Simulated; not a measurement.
# Charge state +2 of P_Mg in MgO (Fm-3m), part 2 of 2

Aim: the structure, spin and electronic states of P_Mg in MgO (Fm-3m) with charge +2. The model is a cell of 54 host atoms with 1 Mg taken out and 1 P put in.

Plane-wave PAW DFT, r2SCAN; relaxation and single points of a defect supercell at fixed charge in a uniform background.

So far. Step 2 (Relaxation, r2SCAN): Among the atoms that came to bonding distance: O32–P51 1.66 Å (from 2.10); O34–P51 1.66 Å (from 2.10); O50–P51 1.66 Å (from 2.10).

**3. Levels and charges at this geometry**

Level of this step: plane-wave PAW DFT, r2SCAN; single point of a charged defect supercell on the structure relaxed with r2SCAN; PAW set soft_1.

The relaxed structure is kept and the sampling changed to a 2×2×2 shifted mesh. This run also reports how far each state near the gap is spread, and the spin density at the nuclei.

The sampling is now a 2×2×2 shifted mesh.

File qp2_M1.point/input.yaml:

```yaml
crystal:
  checkpoint: "../qp2_M1.relax.run"
  host: checkpoint
total_charge: 2
basis:
  ecutwfc: 500
  xc_grid: 2
hamiltonian:
  xc: r2scan
  pseudopotentials: { kind: paw, paw: { folder: soft_1 } }
kpoints:
  mp_grid: { grid: [2, 2, 2], shift: [0.5, 0.5, 0.5] }
magnetization:
  spin_polarized: true
  initial_magnetization: 1
  spin_locking: { lock_magnetization: hard }
scf:
  occupations: { method: fermi_dirac, width: 0.01 }
  max_iter: 80
output:
  forces: true
  eigenvalues: true
  charged_corrections:
    epsilon: 3.24
    static_epsilon: 10.37
    defect_position: [0.666667, 0.666667, 0.333333]
  eigenstates: { localisation: true }
  populations: true
  efg: {}
checkpoint:
  read: "../qp2_M1.relax.run"
  write: "../qp2_M1.point.run"
  compress: false
  write_wavefunctions: false
  write_every: 100000
```

Command:

```console
> dft run input.yaml --threads 4 --pin off --max-ram 7536MiB --backend cpu --events-out ev --progress --plain --runs-dir out
```

Numbers of over 12 decimals in the logs are rounded to 6 here.

What it wrote:

```text
[...]
crystal.checkpoint: the structure is that of <dir>, a `relax` run, at its step 10: its result, under r2scan at a charge of 2 e; 54 atoms read, 0 with a starting moment; crystal.structure_sha256 for this input is
[...]
Crystal: 54 atoms, lattice volume = 502.776 Å³
Basis set: ecut = 500 eV, 12675 PW (Γ), exchange–correlation on 144×144×144 points (8 copies of the dense FFT grid, shifted against one another)
Bands: 267, of which v1, the nominal top of the filled ones, is band 213 counted from 1 (212 counted from 0)
Symmetry: 1 space group operations
[...]
k-points: 4 of 8 (time reversal used)
[...]
Stability of the state it starts from, as read at its close in the collinear treatment: not read, because the mixer in use, unlike msr1, does not test its closes by its own steps (another_mixer); its run was given moments
Starting moments: Σ|m| = 1 μB on 54 of 54 sites; this step starts from the density that it was given
[...]
SCF iter   9: F=-66302.087062 eV  HF=-66302.087062 eV  |F-HF|=1.89e-10  |Δ(HF+E_count)|=   8.95e-9  Δρ=1.11e-6 (↑1.11e-6 ↓1.10e-6)  dr2=1.53e-8  dr2_τ=3.25e-10  dr2_m=1.03e-10  M=1.000 μB ∫|m|=1.118 μB  ethr=1.15e-11  ⟨swp⟩=3.5  Hψ=4563  notcnv=0
SCF 1 converged in 9 iterations: F = -66302.087062 eV  dr2 = 1.53e-8
[...]
this state was not tested for a lower state beside it, because the mixer in use, unlike msr1, does not test its closes by its own steps (another_mixer; see scf.mixing.algorithm and scf.lower_state_search)
SCF converged after 9 iterations
Magnetization: 1.0000 μB (213.0000 up, 212.0000 down)
Absolute magnetization: 1.1195 μB (∫|ρ↑−ρ↓|, with the PAW one-centre terms)
[...]
Per-site moments (μB) at R_I (Å): [(0.000473056, 0.835130), (0.00246127, 0.832660), (-3.237978484437144e-5, 0.867788), [... 51 left out ...]
Free energy (F): -66302.087062 eV
[...]
Internal energy: -66302.087062 eV  (E = F + TS)
E sigma→0 (E₀):  -66302.087062 eV
Fermi energy:    10.539508 (↑ 11.842297, ↓ 9.472796) eV
[...]
--- Forces (eV/Å), atoms counted from 1 ---
  atom   1  Mg    -0.00121484    -0.00026652    -0.02701335
  atom   2  O      0.00843774    -0.00195251     0.00661172
  [... 6 atoms left out ...]
  atom   9  Mg     0.01572528    -0.01395192     0.00011088
  [... 18 atoms left out ...]
  atom  28  O      0.00543459     0.01383446    -0.05682936
  [... 3 atoms left out ...]
  atom  32  O     -0.03396042    -0.15061273    -0.03038642
  [... 1 atom left out ...]
  atom  34  O      0.14450467     0.03185354     0.01039996
  [... 9 atoms left out ...]
  atom  44  O     -0.05786168     0.01546497     0.00573243
  atom  45  Mg     0.00499196    -0.00091094     0.00627599
  atom  46  O     -0.01700701     0.04390438    -0.01369717
  atom  47  Mg    -0.00075380    -0.01361782     0.01563256
  [... 2 atoms left out ...]
  atom  50  O      0.00826366     0.02816386     0.14544497
  atom  51  P     -0.03585996     0.03711454    -0.04026719
  [... 3 atoms left out ...]
  max |Σ_I F_I| component: 3.19e-2 eV/Å
--- PAW observables at the nuclei: V_zz in 10²¹ V/m², potentials from the cell's mean, atoms counted from 1 ---
  [... 16 lines on atoms farther from the defect left out ...]
  atom   9  Mg V_zz =    -0.495255   η = 0.4045   by run symmetry: allowed
            electrostatic potential = -1105.854817 V   contact ρ = 7811.326967 e/Å³   contact ρ_s (e/Å³): all electrons -0.023749, valence -0.023048
  [... 36 lines on atoms farther from the defect left out ...]
  atom  28  O  V_zz =    +3.559000   η = 0.0135   by run symmetry: allowed
[...]
atom  32  O  V_zz =    +9.562621   η = 0.0050   by run symmetry: allowed
[...]
atom  34  O  V_zz =    +9.558903   η = 0.0022   by run symmetry: allowed
[...]
atom  44  O  V_zz =    +3.566326   η = 0.0133   by run symmetry: allowed
[...]
atom  45  Mg V_zz =    -0.469000   η = 0.4220   by run symmetry: allowed
[...]
atom  46  O  V_zz =    +3.493953   η = 0.0075   by run symmetry: allowed
[...]
atom  47  Mg V_zz =    -0.492729   η = 0.4107   by run symmetry: allowed
[...]
atom  50  O  V_zz =    +9.558385   η = 0.0018   by run symmetry: allowed
[...]
atom  51  P  V_zz =    -7.274296   η = 0.0021   by run symmetry: allowed
[...]
--- Charged-cell corrections in eV (Makov–Payne, q = +2.000 e, ε = 3.240 of the electrons, 10.370 with the ions) ---
[...]
E_corr1          = +3.228629  (monopole, q²α_M/2εL)
  F Makov-Payne    = n/a  (the rows are of the electrons' constant alone; dft place-levels tells what screens the charge)
[...]
--- Band table (eV; the first three rows and the last of 8) ---
[...]
[... further k-points left out ...]
--- Löwdin populations: 54 sites ---
  site symbol       q [e]    m [muB]
     0     Mg      8.4301     0.0014
     1      O      7.4130     0.0025
  [... 6 atoms left out ...]
     8     Mg      8.4276    -0.0015
  [... 18 atoms left out ...]
    27      O      7.2909     0.1133
  [... 3 atoms left out ...]
    31      O      7.0485     0.0378
  [... 1 atom left out ...]
    33      O      7.0486     0.0386
  [... 9 atoms left out ...]
    43      O      7.2907     0.1134
    44     Mg      8.4274    -0.0015
    45      O      7.2925     0.1123
    46     Mg      8.4276    -0.0015
  [... 2 atoms left out ...]
    49      O      7.0486     0.0385
    50      P      3.4980     0.4935
  [... 3 atoms left out ...]
  spilling = 0.008561 (of n_electrons = 425.000000)
```

The job ended after 1.9 min (4 threads of Arm Neoverse V2, shared host; peak memory 3.8 GiB).

Under r2SCAN at a 2×2×2 shifted mesh the largest force component on this structure is 0.15 eV/Å, so it isn't at rest in these settings.

States next to the filling edge at the first k-point, on the run's own zero (eigenstates.tsv). The participation number counts the atoms that a state is spread over, of 54; bands count from 0.

```csv
spin,band,energy (eV),occupation,participation,largest share on,share
down,206,7.311,1.00,19.5,O40,0.11
down,207,7.357,1.00,21.0,O46,0.10
down,208,7.434,1.00,23.9,O18,0.08
down,209,7.450,1.00,25.2,O8,0.06
down,210,7.697,1.00,25.7,O40,0.06
down,211,7.732,1.00,24.3,O12,0.06
down,212,11.213,0.00,5.8,P51,0.36
down,213,13.956,0.00,45.1,P51,0.06
down,214,15.128,0.00,21.4,P51,0.15
down,215,15.411,0.00,14.9,P51,0.19
down,216,15.762,0.00,32.3,P51,0.09
up,207,7.312,1.00,23.4,O12,0.08
up,208,7.420,1.00,22.7,O18,0.09
up,209,7.427,1.00,23.7,O40,0.07
up,210,7.678,1.00,25.2,O52,0.06
up,211,7.694,1.00,25.3,O26,0.06
up,212,9.712,1.00,5.9,P51,0.33
up,213,13.819,0.00,45.5,P51,0.05
up,214,14.814,0.00,12.7,P51,0.23
up,215,15.015,0.00,9.1,P51,0.28
up,216,15.686,0.00,33.5,P51,0.09
up,217,15.999,0.00,48.0,P51,0.04
```

Under r2SCAN at the first k-point of a 2×2×2 shifted mesh, the highest filled state is spin up, spread over 6 of 54 atoms, and the lowest empty one, 1.50 eV above it, is spin down, spread over 6 of 54 atoms.

Valence electrons by atom (Löwdin), nearest atoms first, with the excess over far atoms of the same element, which can also hold differences between inequivalent host sites (the log counts sites from 0):

```csv
atom,distance from the centre (Å),electrons,excess
P51,0.25,3.498,-
O34,1.79,7.049,-0.366
O32,1.80,7.048,-0.366
O50,1.80,7.049,-0.366
O28,2.14,7.291,-0.123
O46,2.15,7.293,-0.122
O44,2.15,7.291,-0.124
Mg47,2.93,8.428,-0.003
```

The largest moments in the atoms' spheres: P51 0.18, O44 0.11, O28 0.11, O46 0.11, O34 0.04, O50 0.04 μB.

Contact couplings A = (2/3) μ0 ge μB gN μN ρs / (2S h), for each element's most abundant magnetic isotope:

```csv
atom,isotope,distance from the centre (Å),contact spin density (e/Å³),A (MHz)
P51,31P,0.25,19.4,5216.9
O44,17O,2.15,0.866,-77.8
O28,17O,2.14,0.865,-77.7
O46,17O,2.15,0.857,-77.0
O34,17O,1.79,0.360,-32.3
O50,17O,1.80,0.359,-32.2
O32,17O,1.80,0.354,-31.8
Mg29,25Mg,4.22,0.109,-4.4
Mg7,25Mg,4.23,0.109,-4.4
Mg11,25Mg,4.22,0.108,-4.4
```

From the caveats of place-levels on the r2SCAN run of this state at a 2×2×2 shifted mesh, each cut to its opening words:

- charge +2 (1 μB): it parts from the run at its places by a charge that spreads by about 1.8 Å along one vector (1.3 Å or more is wide), by its potential at epsilon 3.24, taken [...]
- charge +2 (1 μB): its alignment with the host at atomic sites is doubtful: the cell is too small to show whether the defect's potential has decayed: take a larger one
- charge +2 (1 μB): the far atoms show a dipole or second moment of the defect's charge, for which the correction takes or leaves out 0.213 eV: further moments aren't read, and [...]
- charge +2 (1 μB): flagged: stability check not made

**4. What came out**

| Quantity | Value |
| --- | --- |
| charge | +2 |
| total moment | 1.00 μB, locked in the input |
| energy gained in the first finished relaxation of this state as set up | 3.01 eV, from the randomly displaced start |
| largest displacement from the ideal sites | 0.31 Å |
| neighbours of P51 | O 1.66, O 1.66, O 1.66, O 2.30, O 2.30, O 2.30 Å |
| correction by place-levels, image charge and alignment (r2SCAN) | 1.08 eV |
| move of P51 off its site | 0.26 Å |
| highest filled state at the first k-point | spin up, spread over 6 of 54 atoms |
| lowest empty state at the first k-point | 1.50 eV above it, spin down, spread over 6 of 54 atoms |
| largest moment in an atom's sphere | 0.18 μB on P51 |

What this shows: At charge +2 the cell relaxes by 3.01 eV from its start (a figure that depends in part on that start) in its first finished relaxation; after the last one (r2SCAN) atoms stand up to 0.31 Å from the ideal sites; at the first k-point the highest filled state is spread over 6 of 54 atoms and the lowest empty one lies 1.50 eV above it. place-levels (r2SCAN) holds charge +2 at 1 μB, and puts (+2/+1) at 1.94 eV above the valence top, with a gap of 5.68 eV. The energy fell by 3.007 eV from the randomly displaced start; against the sites as typed, O50 ends farthest off, by 0.31 Å, once the mean shift is taken out. Against a neutral run at the same places, place-levels reads the difference in charge as wide (1.80 Å where it is widest against the cell, wide from 1.26 Å); the carrier so read can be that of either run. Keep in mind: the images are only 8.9 Å apart; r2SCAN makes the gap too small and tends to spread out bound carriers; force components of up to 0.15 eV/Å remain in a run at the final settings.

[Logs are printed without paths, hosts, clocks, repeated set-up lines and the standing remarks that a program may print on its own settings, such as how far it seeks lower states.]

[Hosts, paths, dates, database ids (printed as entryN), source tags and the programs' standing remarks are cut or masked in the printed files.]

[A defect's name tells the site on which it was built; relaxed atoms can leave that site.]

[For some hosts the program warned that the k-mesh of the response run may be too coarse for force constants and the static dielectric constant; such warnings are not shown here.]
